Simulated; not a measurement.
# Carriers in Bi2Te3 (Tellurobismuthite)

Aim: where do the bands of Bi2Te3 (Tellurobismuthite) have their extrema, how heavy are electrons and holes, and what Seebeck coefficient follows?

Method: DFT PBEsol, scalar-relativistic, plane waves, PAW.

The experiments to compare with:

For Bi2Te3, rhombohedral (individual Bi2Te3, 300 K), “Metavalently bonded tellurides: the essence of improved thermoelectric performance in elemental Te” (2024, pmc:11014947) gives, by FTIR optical absorption: band gap (indirect optical gap from Tauc plot) 0.14 eV [Tauc-plot optical gap of a polycrystalline sample; carrier density not given …].

This is a report of a sequence of runs, with most program output left out.

## (1) The starting structure

The structure is trigonal, space group R-3m (No. 166). The conventional cell has a = 4.386 Å, b = 4.386 Å, c = 30.497 Å, α = 90.00°, β = 90.00°, γ = 120.00°. Bi has 6 Te at 3.07 to 3.25 Å nearest. Te has 6 Bi at 3.25 Å nearest. Te has 3 Bi at 3.07 Å nearest. Farther neighbours and most contacts between anions are not listed.

## (2) A first look on a coarse mesh

A coarse mesh with broad smearing shows cheaply whether there is a gap and how far the cell is from rest. The later settings follow from it.

File input.yaml:

```yaml
crystal:
  lattice:
    - [2.193, 1.266129, 10.165667]
    - [-2.193, 1.266129, 10.165667]
    - [0.0, -2.532258, 10.165667]
  atoms:
    - { symbol: Bi, position: [0.4, 0.4, 0.4] }
    - { symbol: Bi, position: [0.6, 0.6, 0.6] }
    - { symbol: Te, position: [1.0, 0.0, 0.0] }
    - { symbol: Te, position: [0.2095, 0.2095, 0.2095] }
    - { symbol: Te, position: [0.7905, 0.7905, 0.7905] }
kpoints:
  mp_grid: { grid: [6, 6, 6] }
hamiltonian:
  xc: pbesol
scf:
  occupations: { method: gaussian, width: 0.1 }
output:
  forces: true
  stress: true
  eigenvalues: true
```

Command:

```bash
$ dft run input.yaml --threads 16 --pin off --max-ram 61440MiB --backend cuda --events-out ev --progress --plain --runs-dir out
```

Wall time 1.5 s (1 × NVIDIA GB200 with 16 threads of Arm Neoverse V2, shared host); peak memory 1.1 GiB; 2.2 s of CPU time.

Numbers from this step:

| Quantity | Value |
| --- | --- |
| free energy | -45189.6531 eV |
| energy at zero smearing | -45189.6530 eV |
| pressure | -0.6015 GPa |
| energy per atom | -9037.9306 eV |
| volume per atom | 33.87 Å³ |
| VBM k | 0, 0, 0 |
| CBM k | 0, 0, 0 |
| gap on the ground-state mesh | 0.2391 eV |
| direct gap on the ground-state mesh | 0.2391 eV |

Force by atom:

| atom | x (eV/Å) | y (eV/Å) | z (eV/Å) | size |
| --- | --- | --- | --- | --- |
| Bi1 | 0.000 | 0.000 | 0.035 | 0.035 |
| Bi2 | 0.000 | 0.000 | -0.035 | 0.035 |
| Te3 | 0.000 | 0.000 | 0.000 | 0.000 |
| Te4 | 0.000 | 0.000 | 0.110 | 0.110 |
| Te5 | 0.000 | 0.000 | -0.110 | 0.110 |

The cell starts near rest (-0.6 GPa), and the mesh shows a gap of 0.24 eV.

## (3) Relaxing the structure

Band edges move by tens of meV for each per cent of volume, so cell and ions are relaxed before anything is read from the bands.

input.yaml, the sections that differ from step 2:

```yaml
kpoints:
  mp_grid: { grid: [9, 9, 9] }
scf:
  occupations: { method: gaussian, width: 0.01 }
relax:
  adjacent_minimum: "off"
  f_tol: 0.005
  max_steps: 80
  cell: { stress_tol: 0.05 }
# crystal, hamiltonian, output: as in step 2
```

The job ended after 4.1 s (1 × NVIDIA GB200 with 16 threads; peak memory 1.1 GiB).

The steps of the relaxation:

| step | energy less that of the first step (eV) | largest force component (eV/Å) | pressure (GPa) | volume (Å³) |
| --- | --- | --- | --- | --- |
| 1 | 0.0000 | 0.1223 | -0.60 | 169.36 |
| 2 | -0.0013 | 0.1251 | 0.57 | 166.61 |
| 3 | -0.0050 | 0.0003 | -0.01 | 167.98 |
| 4 | -0.0047 | 0.0003 | -0.01 | 167.98 |

The log counts 1 steps on a newly chosen plane-wave basis, not all of them marked here; energy and pressure can jump at such steps.

The run keeps the 12 symmetry operations that it works with, so distortions that break them were not tested.

| conventional cell, symmetrised | before | after | change |
| --- | --- | --- | --- |
| a (Å) | 4.386 | 4.382 | -0.1 % |
| b (Å) | 4.386 | 4.382 | -0.1 % |
| c (Å) | 30.497 | 30.309 | -0.6 % |
| volume (Å³/atom) | 33.87 | 33.60 | -0.8 % |

The atoms that moved most (Å, as changes of fractional coordinates times the final cell):

| atom | dx | dy | dz | length |
| --- | --- | --- | --- | --- |
| Te4 | 0.000 | 0.000 | 0.014 | 0.014 |
| Te5 | 0.000 | 0.000 | -0.014 | 0.014 |

Final coordinates:

```xyz
5
Lattice="2.1908 1.2649 10.1029 -2.1908 1.2649 10.1029 0.0000 -2.5298 10.1029" Properties=species:S:1:pos:R:3 pbc="T T T"
Bi    0.0000    0.0000   12.1191
Bi    0.0000    0.0000   18.1896
Te    2.1908    1.2649   10.1029
Te    0.0000    0.0000    6.3640
Te    0.0000    0.0000   23.9446
```

Numbers from this step:

```yaml
free_energy: -45189.6585 eV
pressure: -0.01245 GPa
energy_per_atom: -9037.9317 eV
volume_per_atom: 33.60 Å³
gap_on_the_ground_state_mesh: 0.2148 eV
direct_gap_on_the_ground_state_mesh: 0.2148 eV
```

The relaxation ends with a largest force component of 3.1e-4 eV/Å and a pressure of -0.01 GPa.

## (4) Tight relaxation

The runs that follow take small differences, which need a base closer to rest than an ordinary relaxation gives.

input.yaml, the sections that differ from step 3:

```yaml
crystal:
  lattice:
    - [2.190834247, 1.2648787422, 10.1028720451]
    - [-2.190834247, 1.2648787422, 10.1028720451]
    - [0.0, -2.5297574845, 10.1028720451]
  atoms:
    - { symbol: Bi, position: [0.3998552439, 0.3998552439, 0.3998552439] }
    - { symbol: Bi, position: [0.6001447561, 0.6001447561, 0.6001447561] }
    - { symbol: Te, position: [1.0, 0.0, 0.0] }
    - { symbol: Te, position: [0.2099732729, 0.2099732729, 0.2099732729] }
    - { symbol: Te, position: [0.7900267271, 0.7900267271, 0.7900267271] }
relax:
  adjacent_minimum: "off"
  f_tol: 0.001
  max_steps: 60
  cell: { stress_tol: 0.01 }
# kpoints, hamiltonian, scf, output: as in step 3
```

Run time: 4.6 s. Hardware: 1 × NVIDIA GB200 with 16 threads; peak memory 1.1 GiB.

Little changed from the start: no atom moved by 0.005 Å and no cell edge by 0.1 %.

Numbers from this step:

```
pressure                            : 9.89e-4 GPa
volume per atom                     : 33.58 Å³
gap on the ground-state mesh        : 0.2140 eV
direct gap on the ground-state mesh : 0.2140 eV
```

Between step 3 and this run (other force threshold) the value for the gap on the ground-state mesh moves from 0.215 eV to 0.214 eV.

## (5) Band mesh and path

A mesh of 12×12×12 points at fixed density shows where the extrema lie and feeds the interpolation.

File input.yaml:

```yaml
crystal:
  lattice:
    - [2.190664014, 1.2647804581, 10.1004642698]
    - [-2.190664014, 1.2647804581, 10.1004642698]
    - [0.0, -2.5295609163, 10.1004642698]
  atoms:
    - { symbol: Bi, position: [0.3998647033, 0.3998647033, 0.3998647033] }
    - { symbol: Bi, position: [0.6001352967, 0.6001352967, 0.6001352967] }
    - { symbol: Te, position: [1.0, 0.0, 0.0] }
    - { symbol: Te, position: [0.2099484245, 0.2099484245, 0.2099484245] }
    - { symbol: Te, position: [0.7900515755, 0.7900515755, 0.7900515755] }
kpoints:
  mp_grid: { grid: [9, 9, 9] }
  band_path:
    path:
      - [[0.0, 0.0, 0.0], [0.5, 0.0, 0.0], [0.5, 0.17712004, -0.17712004]]
      - [[0.82287996, 0.5, 0.17712004], [0.5, 0.5, 0.5], [0.0, 0.0, 0.0], [0.33856002, 0.0, -0.33856002]]
      - [[0.66143998, 0.33856002, 0.0], [0.5, 0.5, 0.0], [0.66143998, 0.66143998, 0.17712004], [0.5, 0.5, 0.5]]
    npoints: 8
hamiltonian:
  xc: pbesol
scf:
  occupations: { method: gaussian, width: 0.01 }
  n_extra_bands: 11
output:
  eigenvalues: true
  boltztrap: { nscf_kmesh: [12, 12, 12] }
checkpoint:
  read: start.run
  write: ck
  compress: false
  write_wavefunctions: false
  write_every: 100000
```

Wall time 2.4 s (1 × NVIDIA GB200 with 16 threads); peak memory 1.2 GiB; 6.5 s of CPU time.

The electronic bands at the labelled points (eV, zero at the Fermi level of the run; v1 is the highest filled band, c1 the lowest empty one):

| point | v4 | v3 | v2 | v1 | c1 | c2 | c3 | c4 |
| --- | --- | --- | --- | --- | --- | --- | --- | --- |
| Γ | -1.83 | -0.99 | -0.99 | -0.11 | 0.11 | 0.53 | 0.53 | 1.81 |
| halfway | -2.15 | -1.09 | -0.97 | -0.71 | 0.90 | 1.33 | 1.38 | 2.39 |
| L | -3.05 | -2.51 | -1.03 | -0.61 | 0.44 | 0.97 | 2.64 | 2.71 |
| halfway | -2.48 | -2.29 | -1.91 | -1.68 | 2.09 | 2.10 | 2.68 | 2.77 |
| B1 | -2.69 | -2.05 | -1.07 | -0.86 | 1.13 | 1.38 | 2.46 | 3.19 |
| jump to B | -2.69 | -2.05 | -1.07 | -0.86 | 1.13 | 1.38 | 2.46 | 3.19 |
| halfway | -1.77 | -1.62 | -1.34 | -1.31 | 1.45 | 1.94 | 2.00 | 2.10 |
| Z | -1.55 | -1.28 | -1.28 | -0.55 | 0.67 | 1.02 | 1.02 | 1.55 |
| halfway | -1.69 | -1.12 | -1.12 | -0.38 | 0.43 | 0.73 | 0.73 | 1.71 |
| Γ | -1.83 | -0.99 | -0.99 | -0.11 | 0.11 | 0.53 | 0.53 | 1.81 |
| halfway | -2.60 | -0.97 | -0.93 | -0.55 | 0.73 | 1.27 | 1.33 | 2.67 |
| X | -3.11 | -1.73 | -1.47 | -0.73 | 1.01 | 1.94 | 1.99 | 3.58 |
| jump to Q | -3.11 | -1.73 | -1.47 | -0.73 | 1.01 | 1.94 | 1.99 | 3.58 |
| halfway | -3.25 | -1.04 | -0.70 | -0.67 | 0.80 | 0.82 | 1.15 | 3.10 |
| F | -2.11 | -1.94 | -1.66 | -1.04 | 0.79 | 1.37 | 1.98 | 2.56 |
| halfway | -2.32 | -1.72 | -1.61 | -1.12 | 0.88 | 1.32 | 1.86 | 2.51 |
| P1 | -2.58 | -1.47 | -1.44 | -1.32 | 1.11 | 1.17 | 1.61 | 2.47 |
| halfway | -2.36 | -1.52 | -1.01 | -0.62 | 0.81 | 1.05 | 1.99 | 2.53 |
| Z | -1.55 | -1.28 | -1.28 | -0.55 | 0.67 | 1.02 | 1.02 | 1.55 |

On this path the gap is direct, 0.21 eV, with the valence top at Γ and the conduction bottom at Γ.

## (6) Locating the extrema

An extremum need not lie on a mesh point. Small steps around each candidate give slope and curvature, and a Newton step moves towards the true extremum.

input.yaml, the sections that differ from step 5:

```yaml
kpoints:
  mp_grid: { grid: [9, 9, 9] }
output:
  eigenvalues: true
  eigenstates:
    kpoints:
      - [0.25, 0.333333333, 0.333333333]
      - [0.274244129, 0.309089204, 0.333333333]
      - [0.263997355, 0.347330688, 0.305338624]
      - [0.361782072, 0.445115405, 0.445115405]
      - [0.277040813, 0.326087769, 0.313538085]
      - [0.257245564, 0.306292521, 0.353128582]
      - [0.34618505, 0.395232006, 0.412375195]
      - [0.188101327, 0.237148284, 0.254291472]
      [... 30 more points cut here ...]
# crystal, hamiltonian, scf, checkpoint: as in step 5
```

It took 2.5 s on 1 × NVIDIA GB200 with 16 threads; peak memory 1.1 GiB; 3.9 s of CPU time.

## (7) Locating the extrema

input.yaml, the sections that differ from step 6:

```yaml
output:
  eigenvalues: true
  eigenstates:
    kpoints:
      - [0.193983121, 0.23841018, 0.23841018]
      - [0.202064497, 0.230328803, 0.23841018]
      - [0.198648906, 0.243075965, 0.22907861]
      - [0.231243812, 0.275670871, 0.275670871]
      - [0.202996725, 0.235994992, 0.231811764]
      - [0.196398309, 0.229396576, 0.245008596]
      - [0.226044804, 0.259043071, 0.264757467]
      - [0.17335023, 0.206348497, 0.212062893]
      [... 30 more points cut here ...]
# crystal, kpoints, hamiltonian, scf, checkpoint: as in step 6
```

The job ended after 2.3 s (1 × NVIDIA GB200 with 16 threads; peak memory 1.1 GiB).

## (8) Curvature at the band edges

The curvature is taken from levels at small steps around each extremum, in 13 directions and at two step lengths.

input.yaml, the sections that differ from step 7:

```yaml
output:
  eigenvalues: true
  eigenstates:
    kpoints:
      - [0.0, 0.0, 0.0]
      - [0.00278924, -0.00278924, 0.0]
      - [0.001610368, 0.001610368, -0.003220737]
      - [0.012860311, 0.012860311, 0.012860311]
      - [0.003110993, -0.000833588, -0.002277405]
      - [0.000833588, -0.003110993, 0.002277405]
      - [0.011065903, 0.007121322, 0.009093613]
      - [-0.007121322, -0.011065903, -0.009093613]
      [... 257 more points cut here ...]
# crystal, kpoints, hamiltonian, scf, checkpoint: as in step 7
```

It took 2.5 s on 1 × NVIDIA GB200 with 16 threads; peak memory 1.3 GiB; 8.2 s of CPU time.

Numbers from this step:

```yaml
gap: 0.214 eV
least_direct_gap_at_the_extrema: 0.214 eV
```

Principal masses from central differences at 0.008 and 0.03 1/Å; none where several bands meet, where no mass tensor could be fitted or where the gap at the point is too small for a parabola; further search points (duplicates, points on the flank of a listed extremum, points without a mass tensor) are left out. Band extrema:

| band | point | k1 | k2 | k3 | valleys in the zone | degeneracy | E - E_VBM (eV) | direct gap there (eV) | m1 (m_e) | m2 (m_e) | m3 (m_e) | DOS mass of one valley (m_e) | conductivity mass (m_e) | non-parabolicity (1/eV) |
| --- | --- | --- | --- | --- | --- | --- | --- | --- | --- | --- | --- | --- | --- | --- |
| conduction | (0,0,0) | 0 | 0 | 0 | 1 | 1 | 0.214 | 0.214 | 0.0692 | 0.0692 | 0.113 | 0.0814 | 0.0794 | 3.9 |
| conduction | (0,0,-0.5) | 0 | 0 | -0.5 | 3 | 1 | 0.5475 | 1.053 | 0.0632 | 0.101 | 1.91 | 0.23 | 0.114 | 1.4 |
| valence | (0,0,0) | 0 | 0 | 0 | 1 | 1 | 0 | 0.214 | 0.0544 | 0.0544 | 0.12 | 0.0709 | 0.0665 | 3.5 |
| valence | (0.31,0.39,0.39) | 0.3096 | 0.3894 | 0.3894 | 6 | 1 | -0.1087 | 0.5872 | 0.0825 | 0.102 | 0.252 | 0.128 | 0.116 | 2.1 |

Cartesian directions of the cell. Directional masses, by row:

| band | point | branch from the edge | offset from the edge (eV) | m along 100 (m_e) | m along 010 (m_e) | m along 001 (m_e) | m along 110 (m_e) | m along 101 (m_e) | m along 011 (m_e) | m along 111 (m_e) |
| --- | --- | --- | --- | --- | --- | --- | --- | --- | --- | --- |
| conduction | (0,0,0) | 1 | 0 | 0.069 | 0.069 | 0.111 | 0.069 | 0.086 | 0.0865 | 0.0792 |
| conduction | (0,0,-0.5) | 1 | 0 | 0.0631 | 1.43 | 0.103 | 0.121 | 0.0785 | 0.257 | 0.127 |
| valence | (0,0,0) | 1 | 0 | 0.0543 | 0.0543 | 0.119 | 0.0543 | 0.0751 | 0.0754 | 0.0664 |
| valence | (0.31,0.39,0.39) | 1 | 0 | 0.1 | 0.0876 | 0.223 | 0.105 | 0.116 | 0.114 | 0.107 |

The refined gap is 0.214 eV, within a few meV of the value on the ground-state mesh. Spin–orbit coupling is left out, and with these heavy atoms it can move the edges and change the masses.

[end of part 1 of 2]

[Launcher and loader lines and one remark on files are left out of these logs.]

[Logs are printed without paths, hosts, clocks, repeated set-up lines and the standing remarks that a program may print on its own settings, such as how far it seeks lower states.]

[Hosts, paths, dates, database ids (printed as entryN), source tags and the programs' standing remarks are cut or masked in the printed files.]
